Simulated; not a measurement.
## Zn (P6_3/mmc, 2 atoms in the cell): energy less the reference against volume, fitted and tested on a withheld row

The database entry behind the starting cell differs from later determinations by our own check (about 0.3 % long), so it need not match the best structure at ambient conditions.

System: Zn (P6_3/mmc, 2 atoms in the cell), 2 Zn in the cell. From the study “Phonons of Zn (P6_3/mmc, 2 atoms in the cell) against volume”.

Method: DFT PBEsol, scalar-relativistic, plane waves, PAW; PAW set soft_1. Settings shared by all rows: cutoff 420 eV, 18×18×8 k-mesh. The PAW files were made for PBE; the program adapts parts of them to the functional of the run, but their partial waves stay those of PBE, an approximation that was not tested in this session. Only the zone centre was solved, so an instability at another wavevector cannot show here.

Each row is one cell with its response, relaxed at fixed volume as far as symmetry leaves anything free; energies are extrapolated to zero smearing, and E0 is that at rest; shape and atoms are relaxed in each cell where symmetry leaves them free; all runs use 18×18×8 k points and Methfessel-Paxton smearing of 0.2 eV.

Results; the value marked ? is withheld:

```csv
volume (Å³/atom),energy less the reference (meV/atom)
12.831,37.71
13.116,24.96
13.402,12.85
13.687,5.08
13.972,1.09
14.114,0.28
14.257,0.00
14.542,1.25
14.827,?
15.112,10.41
```

Q: What energy less the reference should the row at volume = 14.827 Å³/atom hold? Fit a suitable law to the other rows.

**Law.** Energy against volume follows the Birch–Murnaghan form, which is a polynomial in the Eulerian strain: third order, a cubic in t = (V/14.114)^(−2/3) − 1. In symbols, E = c0 + c1 t + c2 t² + c3 t³, with energy less the reference in meV/atom.

**Fit.** Least squares on 9 rows gives c0 = 0.20315, c1 = 111.789, c2 = 7482.07 and c3 = -5554.11.

```csv
volume (Å³/atom),t,computed,fit,computed − fit
12.831,0.065597,37.71,38.164,-0.454
13.116,0.050104,24.96,23.889,1.071
13.402,0.035111,12.85,13.112,-0.262
13.687,0.020692,5.08,5.670,-0.590
13.972,0.006764,1.09,1.300,-0.210
14.114,0,0.28,0.203,0.077
14.257,-0.006698,0.00,-0.208,0.208
14.542,-0.019719,1.25,0.951,0.299
15.112,-0.044526,10.41,10.550,-0.140
```

The slope vanishes at t = -0.007409, so the minimum lies at V = 14.114 × (1 + t)^(−3/2) = 14.27 Å³/atom. There B = V d²E/dV² = (4/9)(1 + t)² (d²E/dt²) / V = 74.8 GPa.

**Prediction.** At volume = 14.827 Å³/atom, t = -0.032321, so the law predicts 4.594 meV/atom. The computed value is 4.75 meV/atom, 0.156 above the prediction. The row lies between fitted rows, so this is an interpolation. The miss is smaller than the rms residual of the fit, 0.468.

Wall times in the study that this comes from, which may hold more runs than are used here (PBEsol, Zn, 2 atoms, k-mesh 18×18×8, cutoff 420 eV), all on 4 threads of AMD EPYC 7B13 (Zen 3), shared host:

| run | runs | wall time |
| --- | --- | --- |
| cell relaxation | 11 | 4.8 to 9.3 s each |
| DFPT phonons | 10 | 11 to 13 s each |

[Logs are printed without paths, hosts, clocks, repeated set-up lines and the standing remarks that a program may print on its own settings, such as how far it seeks lower states.]

[Hosts, paths, dates, database ids (printed as entryN), source tags and the programs' standing remarks are cut or masked in the printed files.]
